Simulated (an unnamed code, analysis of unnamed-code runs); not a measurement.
## Li2ZnCl4 (Fd-3m): Li_i (4-fold void), q = 0

How does the lattice of Li2ZnCl4 (Fd-3m) respond to Li_i (4-fold void) at charge 0, and which states lie at the filling edge? The model is a cell of 56 host atoms with 1 Li put in.

Method: plane-wave PAW DFT, PBEsol; relaxation and single points of a defect supercell, in the unnamed code.

## 1. Starting point

The cell holds 57 atoms: 17 Li, 8 Zn and 32 Cl. Its edges and angles: a = 10.232 Å, b = 10.232 Å, c = 10.232 Å, α = 90.0°, β = 90.0°, γ = 90.0°. It derives from Li2ZnCl4 (space group Fd-3m). Nearest the centre at fractional (0.125, 0.409, 0.341): Li57 at 0.00 Å, Zn21 at 2.27 Å, Zn18 at 2.27 Å, Cl49 at 2.27 Å, Cl46 at 2.27 Å, Cl31 at 2.64 Å, Cl33 at 2.64 Å, Cl41 at 2.96 Å.

Screening for the image-charge correction: ε∞ = 3.24, ε0 = 8.04, from a response run on this crystal (DFPT, PBEsol) at that run's own cell.

The cell's shortest repeat is 10.2 Å.

The total moment is held at 1 μB.

## 2. Geometry, PBEsol

Each atom starts 0.05 Å or so off its site in a random direction: a symmetric start keeps its symmetry, and would miss off-centre moves and Jahn–Teller distortions. Forces are taken at the zone centre alone. The electron count is odd, so at least one spin is unpaired; this run locks the moment at 1 μB.

Contents of q0_M1.relax_smeared/input.yaml:

```yaml
crystal:
  lattice:
    - [10.23227833, 0.0, 0.0]
    - [0.0, 10.23227833, 0.0]
    - [0.0, 0.0, 10.23227833]
  atoms:
    - { symbol: Li, position: [0.375, 0.375, 0.625] }
    - { symbol: Li, position: [0.375, 0.875, 0.125] }
    - { symbol: Li, position: [0.875, 0.375, 0.125] }
    - { symbol: Li, position: [0.875, 0.875, 0.625] }
    - { symbol: Li, position: [0.375, 0.125, 0.875] }
    - { symbol: Li, position: [0.375, 0.625, 0.375] }
    - { symbol: Li, position: [0.875, 0.125, 0.375] }
    - { symbol: Li, position: [0.875, 0.625, 0.875] }
    - { symbol: Li, position: [0.125, 0.125, 0.625] }
    - { symbol: Li, position: [0.125, 0.625, 0.125] }
    - { symbol: Li, position: [0.625, 0.125, 0.125] }
    - { symbol: Li, position: [0.625, 0.625, 0.625] }
    - { symbol: Li, position: [0.125, 0.375, 0.875] }
    - { symbol: Li, position: [0.125, 0.875, 0.375] }
    - { symbol: Li, position: [0.625, 0.375, 0.375] }
    - { symbol: Li, position: [0.625, 0.875, 0.875] }
    - { symbol: Zn, position: [0.0, 0.0, 0.0] }
    - { symbol: Zn, position: [0.0, 0.5, 0.5] }
    - { symbol: Zn, position: [0.5, 0.0, 0.5] }
    - { symbol: Zn, position: [0.5, 0.5, 0.0] }
    - { symbol: Zn, position: [0.25, 0.25, 0.25] }
    - { symbol: Zn, position: [0.25, 0.75, 0.75] }
    - { symbol: Zn, position: [0.75, 0.25, 0.75] }
    - { symbol: Zn, position: [0.75, 0.75, 0.25] }
    - { symbol: Cl, position: [0.37837204, 0.12162796, 0.12162796] }
    - { symbol: Cl, position: [0.37837204, 0.62162796, 0.62162796] }
    - { symbol: Cl, position: [0.87837204, 0.12162796, 0.62162796] }
    - { symbol: Cl, position: [0.87837204, 0.62162796, 0.12162796] }
    - { symbol: Cl, position: [0.37162796, 0.37162796, 0.87162796] }
    - { symbol: Cl, position: [0.37162796, 0.87162796, 0.37162796] }
    - { symbol: Cl, position: [0.87162796, 0.37162796, 0.37162796] }
    - { symbol: Cl, position: [0.87162796, 0.87162796, 0.87162796] }
    - { symbol: Cl, position: [0.37837204, 0.37837204, 0.37837204] }
    - { symbol: Cl, position: [0.37837204, 0.87837204, 0.87837204] }
    - { symbol: Cl, position: [0.87837204, 0.37837204, 0.87837204] }
    - { symbol: Cl, position: [0.87837204, 0.87837204, 0.37837204] }
    - { symbol: Cl, position: [0.37162796, 0.12837204, 0.62837204] }
    - { symbol: Cl, position: [0.37162796, 0.62837204, 0.12837204] }
    - { symbol: Cl, position: [0.87162796, 0.12837204, 0.12837204] }
    - { symbol: Cl, position: [0.87162796, 0.62837204, 0.62837204] }
    - { symbol: Cl, position: [0.12837204, 0.37162796, 0.62837204] }
    - { symbol: Cl, position: [0.12837204, 0.87162796, 0.12837204] }
    - { symbol: Cl, position: [0.62837204, 0.37162796, 0.12837204] }
    - { symbol: Cl, position: [0.62837204, 0.87162796, 0.62837204] }
    - { symbol: Cl, position: [0.12837204, 0.12837204, 0.87162796] }
    - { symbol: Cl, position: [0.12837204, 0.62837204, 0.37162796] }
    - { symbol: Cl, position: [0.62837204, 0.12837204, 0.37162796] }
    - { symbol: Cl, position: [0.62837204, 0.62837204, 0.87162796] }
    - { symbol: Cl, position: [0.12162796, 0.37837204, 0.12162796] }
    - { symbol: Cl, position: [0.12162796, 0.87837204, 0.62162796] }
    - { symbol: Cl, position: [0.62162796, 0.37837204, 0.62162796] }
    - { symbol: Cl, position: [0.62162796, 0.87837204, 0.12162796] }
    - { symbol: Cl, position: [0.12162796, 0.12162796, 0.37837204] }
    - { symbol: Cl, position: [0.12162796, 0.62162796, 0.87837204] }
    - { symbol: Cl, position: [0.62162796, 0.12162796, 0.87837204] }
    - { symbol: Cl, position: [0.62162796, 0.62162796, 0.37837204] }
    - { symbol: Li, position: [0.125, 0.408707, 0.341293] }
  host:
    repeats: [1, 1, 1]
    atoms:
      - { symbol: Li, position: [0.375, 0.375, 0.625] }
      - { symbol: Li, position: [0.375, 0.875, 0.125] }
      # ... 54 more atoms of the perfect host
basis:
  ecutwfc: 420
  xc_grid: 2
hamiltonian:
  xc: pbesol
  pseudopotentials: { kind: paw, paw: { folder: soft_1 }, xc_functional: pbe }
kpoints:
  mp_grid: { grid: [1, 1, 1] }
magnetization:
  spin_polarized: true
  initial_magnetization: 1
  spin_locking: { lock_magnetization: hard }
scf:
  occupations: { method: fermi_dirac, width: 0.01 }
  max_iter: 60
output:
  forces: true
  charged_corrections:
    epsilon: 3.24
    static_epsilon: 8.04
    defect_position: [0.125, 0.408707, 0.341293]
relax:
  f_tol: 0.01
  max_steps: 80
  random_displacement: { amplitude: 0.05, seed: 6032 }
checkpoint:
  write: "../q0_M1.relax_smeared.run"
  compress: false
  write_wavefunctions: true
  write_every: 100000
```

The run is started by

```sh
dft run input.yaml --threads 4 --pin off --max-ram 7536MiB --backend cpu --events-out ev --progress --plain --runs-dir out
```

Numbers of over 12 decimals in the logs are rounded to 6 here.

The program printed:

```text
[... repeated set-up lines and file paths are left out, and long positions are rounded to six places ...]
Engine: dft, aarch64-unknown-linux-gnu
Pseudopotentials: kind: paw
Pseudopotential: Li, paw, valence charge 3, recommended cutoff 420 eV (normal), soft_1/Li.paw
Pseudopotential: Zn, paw, valence charge 12, recommended cutoff 420 eV (normal), soft_1/Zn.paw
Pseudopotential: Cl, paw, valence charge 7, recommended cutoff 420 eV (normal), soft_1/Cl.paw
Functional definition: PBEsol
  exchange = pbesol_x
  correlation = pbesol_c
Crystal: 57 atoms, lattice volume = 1071.315 Å³
Basis set: ecut = 420 eV, 20863 PW (Γ), exchange–correlation on 144×144×144 points (8 copies of the dense FFT grid, shifted against one another)
Bands: 243, of which v1, the nominal top of the filled ones, is band 186 counted from 1 (185 counted from 0)
Symmetry: 1 space group operations
k-points: 1
Non-local potential: Li, projectors of the file, l = 0: 3, l = 1: 2, l = 2: 1
Non-local potential: Zn, projectors of the file, l = 0: 2, l = 1: 2, l = 2: 3, l = 3: 1
Non-local potential: Cl, projectors of the file, l = 0: 2, l = 1: 2, l = 2: 1
PAW form: soft (Blöchl's): semilocal exchange-correlation on the pseudo side does not see the compensation charge
PAW frozen core: Zn, regenerated for the run's functional, and the local potential with it (the file was generated under x = pbe(κ = 0.804, μ = 0.219515), c = pbe(β = 0.066725))
PAW frozen core: Cl, regenerated for the run's functional, and the local potential with it (the file was generated under x = pbe(κ = 0.804, μ = 0.219515), c = pbe(β = 0.066725))
PAW one-centre angular grid: Li, 110 points (default); XC on 64 Gauss nodes
PAW one-centre angular grid: Zn, 590 points (default); XC on 64 Gauss nodes
PAW one-centre angular grid: Cl, 110 points (default); XC on 64 Gauss nodes
Initial density: superposition of atomic densities (chi_scale 0.1, normalization cell, long waves kept (reshape's long-wave potential 0.23 eV rms))
Starting moments: Σ|m| = 1 μB on 57 of 57 sites
Initial wavefunctions: pseudopotential atomic-orbital guess
Functional: x = pbesol(κ = 0.804, μ = 0.123457), c = pbesol(β = 0.046)
SCF iter   1: F=—  HF=-63746.460871 eV  |F-HF|=—  |Δ(HF+E_count)|=         —  Δρ=4.32e-2 (↑4.19e-2 ↓4.32e-2)  dr2=5.31e1  dr2_m=3.20e-2  M=1.000 μB ∫|m|=1.009 μB  β_m=0.30  ethr=3.10e-3  ⟨swp⟩=8.0  Hψ=2640  notcnv=0  defer=84
preconditioner: auto → Resta (q_TF=auto, 2.286 Å⁻¹)  ε∞=3.3  [insulator: Δε(μ)=0.082 eV  Ē_g=13.607 eV  σ=0.010 eV  W_gap=0.97  n_scr=202 (ndim 8)  ℏωp=20.8 eV  f_vac=0.000  D(μ)=3.25/eV (n_scr^D=6)  ε∞_Penn≈3.3]
spin=Collinear: Resta preconditioning applied to the charge; magnetization (m = ρ↑ − ρ↓) channel mixes plain (no charge-response kernel on spin).
SCF iter   2: F=—  HF=-63731.982608 eV  |F-HF|=—  |Δ(HF+E_count)|=    1.45e1  Δρ=1.98e-2 (↑1.87e-2 ↓1.98e-2)  dr2=1.30e1  dr2_m=1.43e-2  M=1.000 μB ∫|m|=1.011 μB  β_m=0.41  ethr=3.10e-3  ⟨swp⟩=3.0  Hψ=856  notcnv=0  defer=103
SCF iter   3: F=—  HF=-63727.847868 eV  |F-HF|=—  |Δ(HF+E_count)|=    4.13e0  Δρ=5.03e-3 (↑5.02e-3 ↓5.03e-3)  dr2=1.43e0  dr2_m=1.46e-2  M=1.000 μB ∫|m|=1.060 μB  β_m=0.52  ethr=3.10e-3  ⟨swp⟩=3.5  Hψ=680  notcnv=0  defer=103
SCF iter   4: F=—  HF=-63727.791107 eV  |F-HF|=—  |Δ(HF+E_count)|=   5.68e-2  Δρ=4.09e-3 (↑4.09e-3 ↓2.20e-3)  dr2=7.84e-1  dr2_m=2.77e-2  M=1.000 μB ∫|m|=1.113 μB  β_m=0.52  ethr=3.85e-4  ⟨swp⟩=3.5  Hψ=856  notcnv=0  defer=103
SCF iter   5: F=—  HF=-63727.806834 eV  |F-HF|=—  |Δ(HF+E_count)|=   1.57e-2  Δρ=1.93e-3 (↑1.93e-3 ↓1.77e-3)  dr2=1.15e-1  dr2_m=4.65e-4  M=1.000 μB ∫|m|=1.059 μB  β_m=0.74  ethr=2.11e-4  ⟨swp⟩=4.0  Hψ=769  notcnv=0  defer=103
SCF iter   6: F=—  HF=-63727.875969 eV  |F-HF|=—  |Δ(HF+E_count)|=   6.91e-2  Δρ=1.23e-3 (↑1.23e-3 ↓1.12e-3)  dr2=4.50e-2  dr2_m=1.49e-3  M=1.000 μB ∫|m|=1.074 μB  β_m=0.59  ethr=3.10e-5  ⟨swp⟩=3.5  Hψ=771  notcnv=0  defer=103
SCF iter   7: F=—  HF=-63727.863574 eV  |F-HF|=—  |Δ(HF+E_count)|=   1.24e-2  Δρ=6.21e-4 (↑6.21e-4 ↓1.78e-4)  dr2=1.89e-2  dr2_m=8.48e-4  M=1.000 μB ∫|m|=1.076 μB  β_m=0.75  ethr=1.21e-5  ⟨swp⟩=3.0  Hψ=762  notcnv=0  defer=103
SCF iter   8: F=—  HF=-63727.865107 eV  |F-HF|=—  |Δ(HF+E_count)|=   1.53e-3  Δρ=6.62e-4 (↑6.62e-4 ↓8.14e-5)  dr2=2.28e-2  dr2_m=1.07e-3  M=1.000 μB ∫|m|=1.078 μB  β_m=0.69  ethr=5.09e-6  ⟨swp⟩=4.0  Hψ=632  notcnv=0  defer=103
SCF iter   9: F=—  HF=-63727.864385 eV  |F-HF|=—  |Δ(HF+E_count)|=   7.23e-4  Δρ=2.92e-4 (↑2.92e-4 ↓6.71e-5)  dr2=4.50e-3  dr2_m=1.91e-4  M=1.000 μB ∫|m|=1.074 μB  β_m=0.77  ethr=5.09e-6  ⟨swp⟩=1.0  Hψ=383  notcnv=0  defer=103
SCF iter  10: F=—  HF=-63727.864239 eV  |F-HF|=—  |Δ(HF+E_count)|=   1.46e-4  Δρ=8.77e-5 (↑8.77e-5 ↓7.46e-5)  dr2=2.44e-4  dr2_m=4.37e-6  M=1.000 μB ∫|m|=1.074 μB  β_m=0.63  ethr=1.21e-6  ⟨swp⟩=3.0  Hψ=666  notcnv=0  defer=103
SCF iter  11: F=—  HF=-63727.865108 eV  |F-HF|=—  |Δ(HF+E_count)|=   8.70e-4  Δρ=3.84e-5 (↑3.84e-5 ↓1.21e-5)  dr2=8.72e-5  dr2_m=3.13e-6  M=1.000 μB ∫|m|=1.074 μB  β_m=0.64  ethr=6.57e-8  ⟨swp⟩=2.0  Hψ=654  notcnv=0  defer=103
SCF iter  12: F=—  HF=-63727.865108 eV  |F-HF|=—  |Δ(HF+E_count)|=   3.83e-7  Δρ=1.07e-5 (↑9.93e-6 ↓1.07e-5)  dr2=3.93e-6  dr2_m=4.88e-8  M=1.000 μB ∫|m|=1.074 μB  β_m=0.58  ethr=2.35e-8  ⟨swp⟩=2.0  Hψ=559  notcnv=0  defer=103
SCF iter  13: F=—  HF=-63727.865108 eV  |F-HF|=—  |Δ(HF+E_count)|=   2.30e-7  Δρ=4.64e-6 (↑4.64e-6 ↓2.62e-6)  dr2=6.61e-7  dr2_m=4.04e-8  M=1.000 μB ∫|m|=1.074 μB  β_m=0.62  ethr=6.74e-10  ⟨swp⟩=4.0  Hψ=1439  notcnv=0
SCF iter  14: F=-63727.865108 eV  HF=-63727.865108 eV  |F-HF|=1.17e-8  |Δ(HF+E_count)|=   1.03e-7  Δρ=1.57e-6 (↑1.57e-6 ↓9.76e-7)  dr2=9.13e-8  dr2_m=4.78e-9  M=1.000 μB ∫|m|=1.074 μB  ethr=1.78e-10  ⟨swp⟩=3.0  Hψ=1016  notcnv=0
SCF 1 converged in 14 iterations: F = -63727.865108 eV  dr2 = 9.13e-8
  greatest PAW one-centre occupation: 1.000 electrons in one spin orbital (limit 2), on the Li atom at site 56 (counted from 0), in its partial waves of l = 0
relax step   1: F+E_penalty+E_count = -63727.86510795 eV  Δ(F+E_penalty+E_count) = +0.000e0 eV  max|allowed force component| = 1.810e0 eV/Å  Δτ_max = 0.0000 Å  (14 SCF iters, dr2 threshold 2.50e-6 eV, accepted)
[... the SCF cycles and remarks between the steps are left out from here to the last step ...]
relax step   2: F+E_penalty+E_count = -63728.63138309 eV  Δ(F+E_penalty+E_count) = -7.663e-1 eV  max|allowed force component| = 1.017e0 eV/Å  Δτ_max = 0.1653 Å  (7 SCF iters, dr2 threshold 1.00e-4 eV, accepted)
relax step   3: F+E_penalty+E_count = -63728.99320480 eV  Δ(F+E_penalty+E_count) = -3.618e-1 eV  max|allowed force component| = 1.638e-1 eV/Å  Δτ_max = 0.1981 Å  (7 SCF iters, dr2 threshold 6.47e-5 eV, accepted)
relax step   4: F+E_penalty+E_count = -63729.05061754 eV  Δ(F+E_penalty+E_count) = -5.741e-2 eV  max|allowed force component| = 5.621e-2 eV/Å  Δτ_max = 0.2000 Å  (8 SCF iters, dr2 threshold 1.68e-6 eV, accepted)
relax step   5: F+E_penalty+E_count = -63729.06095049 eV  Δ(F+E_penalty+E_count) = -1.033e-2 eV  max|allowed force component| = 5.793e-2 eV/Å  Δτ_max = 0.1518 Å  (9 SCF iters, dr2 threshold 1.97e-7 eV, accepted)
relax step   6: F+E_penalty+E_count = -63728.98064509 eV  Δ(F+E_penalty+E_count) = +8.031e-2 eV  max|allowed force component| = 3.169e-1 eV/Å  Δτ_max = 0.1834 Å  (9 SCF iters, dr2 threshold 3.95e-7 eV, rejected (line search))
relax step   7: F+E_penalty+E_count = -63729.06463626 eV  Δ(F+E_penalty+E_count) = -3.686e-3 eV  max|allowed force component| = 2.382e-2 eV/Å  Δτ_max = 0.0165 Å  (10 SCF iters, accepted)
relax step   8: F+E_penalty+E_count = -63729.06008120 eV  Δ(F+E_penalty+E_count) = +4.555e-3 eV  max|allowed force component| = 1.408e-1 eV/Å  Δτ_max = 0.0731 Å  (10 SCF iters, rejected (line search))
relax step   9: F+E_penalty+E_count = -63729.06435458 eV  Δ(F+E_penalty+E_count) = +2.817e-4 eV  max|allowed force component| = 3.805e-2 eV/Å  Δτ_max = 0.0365 Å  (9 SCF iters, rejected (line search))
relax step  10: F+E_penalty+E_count = -63729.06701970 eV  Δ(F+E_penalty+E_count) = -2.383e-3 eV  max|allowed force component| = 1.044e-2 eV/Å  Δτ_max = 0.0179 Å  (9 SCF iters, accepted)
relax step  11: F+E_penalty+E_count = -63729.06682295 eV  Δ(F+E_penalty+E_count) = +1.967e-4 eV  max|allowed force component| = 2.296e-2 eV/Å  Δτ_max = 0.0306 Å  (9 SCF iters, rejected (line search))
relax step  12: F+E_penalty+E_count = -63729.06794490 eV  Δ(F+E_penalty+E_count) = -9.252e-4 eV  max|allowed force component| = 1.017e-2 eV/Å  Δτ_max = 0.0149 Å  (8 SCF iters, accepted)
relax step  13: F+E_penalty+E_count = -63729.06795417 eV  Δ(F+E_penalty+E_count) = -9.263e-6 eV  max|allowed force component| = 1.217e-2 eV/Å  Δτ_max = 0.0128 Å  (7 SCF iters, accepted)
relax step  14: F+E_penalty+E_count = -63729.06807664 eV  Δ(F+E_penalty+E_count) = -1.225e-4 eV  max|allowed force component| = 4.720e-3 eV/Å  Δτ_max = 0.0060 Å  (6 SCF iters, dr2 threshold 1.40e-7 eV, accepted)
iter 1 solved again at ethr=2.85e-12 eV; its pass at ethr=3.10e-3 eV (dr2=1.06e-8 eV) is discarded
SCF iter   1: F=—  HF=-63729.068077 eV  |F-HF|=—  |Δ(HF+E_count)|=         —  Δρ=3.91e-7 (↑3.91e-7 ↓3.90e-7)  dr2=1.05e-8  dr2_m=4.83e-11  M=1.000 μB ∫|m|=1.074 μB  β_m=0.30  ethr=2.85e-12  ⟨swp⟩=1.0  Hψ=1352  notcnv=0  defer=100
SCF iter   2: F=-63729.068077 eV  HF=-63729.068077 eV  |F-HF|=1.46e-11  |Δ(HF+E_count)|=  3.06e-10  Δρ=2.92e-7 (↑2.83e-7 ↓2.92e-7)  dr2=6.40e-9  dr2_m=3.00e-11  M=1.000 μB ∫|m|=1.074 μB  ethr=2.84e-12  ⟨swp⟩=2.0  Hψ=865  notcnv=0
SCF 15 converged in 2 iterations: F = -63729.068077 eV  dr2 = 6.40e-9
relax step  15: F+E_penalty+E_count = -63729.06807665 eV  Δ(F+E_penalty+E_count) = -1.397e-9 eV  max|allowed force component| = 4.718e-3 eV/Å  Δτ_max = 0.0000 Å  (2 SCF iters, accepted)
NSCF: frozen V_eff on 1 k-points
the band table was solved once a step of the walk had ended and its energy, with any forces and stress, was formed, with the checks that follow a solve (2514 applications of the Hamiltonian). They found nothing against the state; [...]
SCF converged after 2 iterations
Magnetization: 1.0000 μB (186.0000 up, 185.0000 down)
Absolute magnetization: 1.0867 μB (∫|ρ↑−ρ↓|, with the PAW one-centre terms)
Spin contamination: 0.0007 ħ² per cell (⟨S²⟩ above its minimum at these occupations)
Per-site moments (μB) at R_I (Å): [(0.00361652, 1.012750), (0.00191775, 1.003809), (0.00361597, 1.012785), [... 54 left out ...]
Free energy (F): -63729.068077 eV
Harris-Foulkes:  -63729.068077 eV  (|F-HF|=1.46e-11)
Internal energy: -63729.068076 eV  (E = F + TS)
E sigma→0 (E₀):  -63729.068076 eV
Entropy (-TS):   -0.000001 eV (-0.000 meV/atom)
Fermi energy:    6.269575 (↑ 6.324382, ↓ 4.296890) eV
--- Per-component energies (eV) ---
  E_band       = -2154.829887
  E_kinetic    = 6351.668799
  E_local      = -28095.667572  (includes V_loc(G=0)·N_el)
  E_nonlocal   = 7272.938365
  E_hartree    = 10201.247752
  E_xc         = -4181.118449
  E_vxc        = -4325.570762  (∫ρ·V_xc dr)
  E_paw        = -35811.525924  (= ΣΔE_a)
  E_vpaw       = -3760.700227  (= ΣTr[D̂ρ^β])
  E_aug_tail   = 0.005899  (compensation charges beyond the density's cutoff)
  E_ewald      = -19475.505623
  E_core_change = 8.888677  (= ΣΔE_core)
  E_smearing   = -0.000001  (= −TS)
  E_closure    = 0.000000  (closes the sum)
  Σ components = -63729.068077   (vs F -63729.068077, Δ=0.00e0)
--- Forces (eV/Å), atoms counted from 1 ---
  atom   1  Li    -0.00028557     0.00035268    -0.00034299
  atom   2  Li     0.00031951    -0.00008734    -0.00041064
  [... 7 atoms left out ...]
  atom  10  Li    -0.00051716    -0.00021050     0.00050183
  [... 7 atoms left out ...]
  atom  18  Zn    -0.00143808     0.00204857     0.00225473
  [... 2 atoms left out ...]
  atom  21  Zn    -0.00030201     0.00107542    -0.00017954
  [... 9 atoms left out ...]
  atom  31  Cl     0.00009347     0.00080988     0.00045005
  [... 1 atom left out ...]
  atom  33  Cl    -0.00083127    -0.00232139    -0.00217713
  [... 7 atoms left out ...]
  atom  41  Cl    -0.00080939     0.00027079    -0.00033601
  [... 4 atoms left out ...]
  atom  46  Cl    -0.00148982    -0.00004972     0.00076840
  [... 2 atoms left out ...]
  atom  49  Cl     0.00239231    -0.00274439     0.00156496
  [... 3 atoms left out ...]
  atom  53  Cl     0.00167193     0.00090045    -0.00177952
  [... 3 atoms left out ...]
  atom  57  Li    -0.00055755     0.00050051     0.00051379
  max |Σ_I F_I| component: 1.65e-5 eV/Å
--- Band table (eV) ---
  k-point 0 ↑: bands = ["-41.0532", "-40.6282", "-40.6281", "-40.6279", [... 235 left out ...] "12.0399", "12.0402", "12.0668", "12.0670"]
  k-point 0 ↓: bands = ["-41.0508", "-40.6257", "-40.6257", "-40.6254", [... 235 left out ...] "12.0638", "12.0640", "12.0836", "12.0838"]
--- Relaxed structure (15 steps of the walk, 11 accepted, 0 SCFs on fresh bases) ---
  F+E_penalty+E_count = -63729.06807665 eV   max|allowed force component| = 4.718e-3 eV/Å
  atoms:
    - { symbol: Li, position: [0.377807, 0.373700, 0.631777] }
    - { symbol: Li, position: [0.377398, 0.863642, 0.122237] }
    [... 7 atoms left out ...]
    - { symbol: Li, position: [0.126421, 0.632231, 0.121825] }
    [... 7 atoms left out ...]
    - { symbol: Zn, position: [-0.022886, 0.522975, 0.522454] }
    [... 2 atoms left out ...]
    - { symbol: Zn, position: [0.270475, 0.229602, 0.229134] }
    [... 9 atoms left out ...]
    - { symbol: Cl, position: [0.876742, 0.372355, 0.371893] }
    [... 1 atom left out ...]
    - { symbol: Cl, position: [0.370997, 0.372226, 0.371744] }
    [... 7 atoms left out ...]
    - { symbol: Cl, position: [0.127727, 0.372392, 0.622872] }
    [... 4 atoms left out ...]
    - { symbol: Cl, position: [0.127765, 0.623371, 0.371897] }
    [... 2 atoms left out ...]
    - { symbol: Cl, position: [0.127868, 0.372241, 0.128610] }
    [... 3 atoms left out ...]
    - { symbol: Cl, position: [0.127875, 0.129096, 0.371745] }
    [... 3 atoms left out ...]
    - { symbol: Li, position: [0.122488, 0.377689, 0.377164] }
```

Elapsed: 2.5 min, on 4 threads of Arm Neoverse V2, shared host; peak memory 1.7 GiB.

Relaxation path:

```
step  energy less that of the first step (eV)  largest force component (eV/Å)
   1                                   0.0000                          1.8098
   2                                  -0.7663                          1.0171
   3                                  -1.1281                          0.1638
   4                                  -1.1855                          0.0562
   5                                  -1.1958                          0.0579
   6                                  -1.1155                          0.3169
   7                                  -1.1995                          0.0238
   8                                  -1.1950                          0.1408
   9                                  -1.1992                          0.0381
  10                                  -1.2019                          0.0104
  11                                  -1.2017                          0.0230
  12                                  -1.2028                          0.0102
  13                                  -1.2028                          0.0122
  14                                  -1.2030                          0.0047
  15                                  -1.2030                          0.0047
```

Relaxation steps 6, 8, 9, 11 were tried and not accepted.

The atoms that moved most (Å, from the sites as typed, ahead of the random displacement, the mean shift of all atoms taken out):

```
atom      dx      dy      dz  length
Li57  -0.024  -0.314   0.363   0.481
Zn18  -0.232   0.238   0.226   0.402
Zn21   0.211  -0.206  -0.218   0.367
Cl40  -0.203   0.209   0.198   0.352
Cl25   0.158  -0.152  -0.164   0.273
 Li4  -0.060   0.109   0.054   0.135
Li12  -0.103   0.066   0.054   0.134
 Li8  -0.060   0.066   0.098   0.133
```

The largest force component ends at 0.0047 eV/Å, within the tolerance of 0.01 eV/Å. The energy fell by 1.20 eV, counted from the randomly displaced start.

Neighbours of Li57 at the end:

```
atom  distance (Å)
Cl46         2.515
Cl41         2.515
Cl31         2.516
Cl33         2.544
Cl49         2.544
Cl53         2.545
Zn18         2.575
Zn21         2.624
```

(Part 1 of 2 ends here.)

[Logs are printed without paths, hosts, clocks, repeated set-up lines and the standing remarks that a program may print on its own settings, such as how far it seeks lower states.]

[Hosts, paths, dates, database ids (printed as entryN), source tags and the programs' standing remarks are cut or masked in the printed files.]

[A defect's name tells the site on which it was built; relaxed atoms can leave that site.]

[For some hosts the program warned that the k-mesh of the response run may be too coarse for force constants and the static dielectric constant; such warnings are not shown here.]
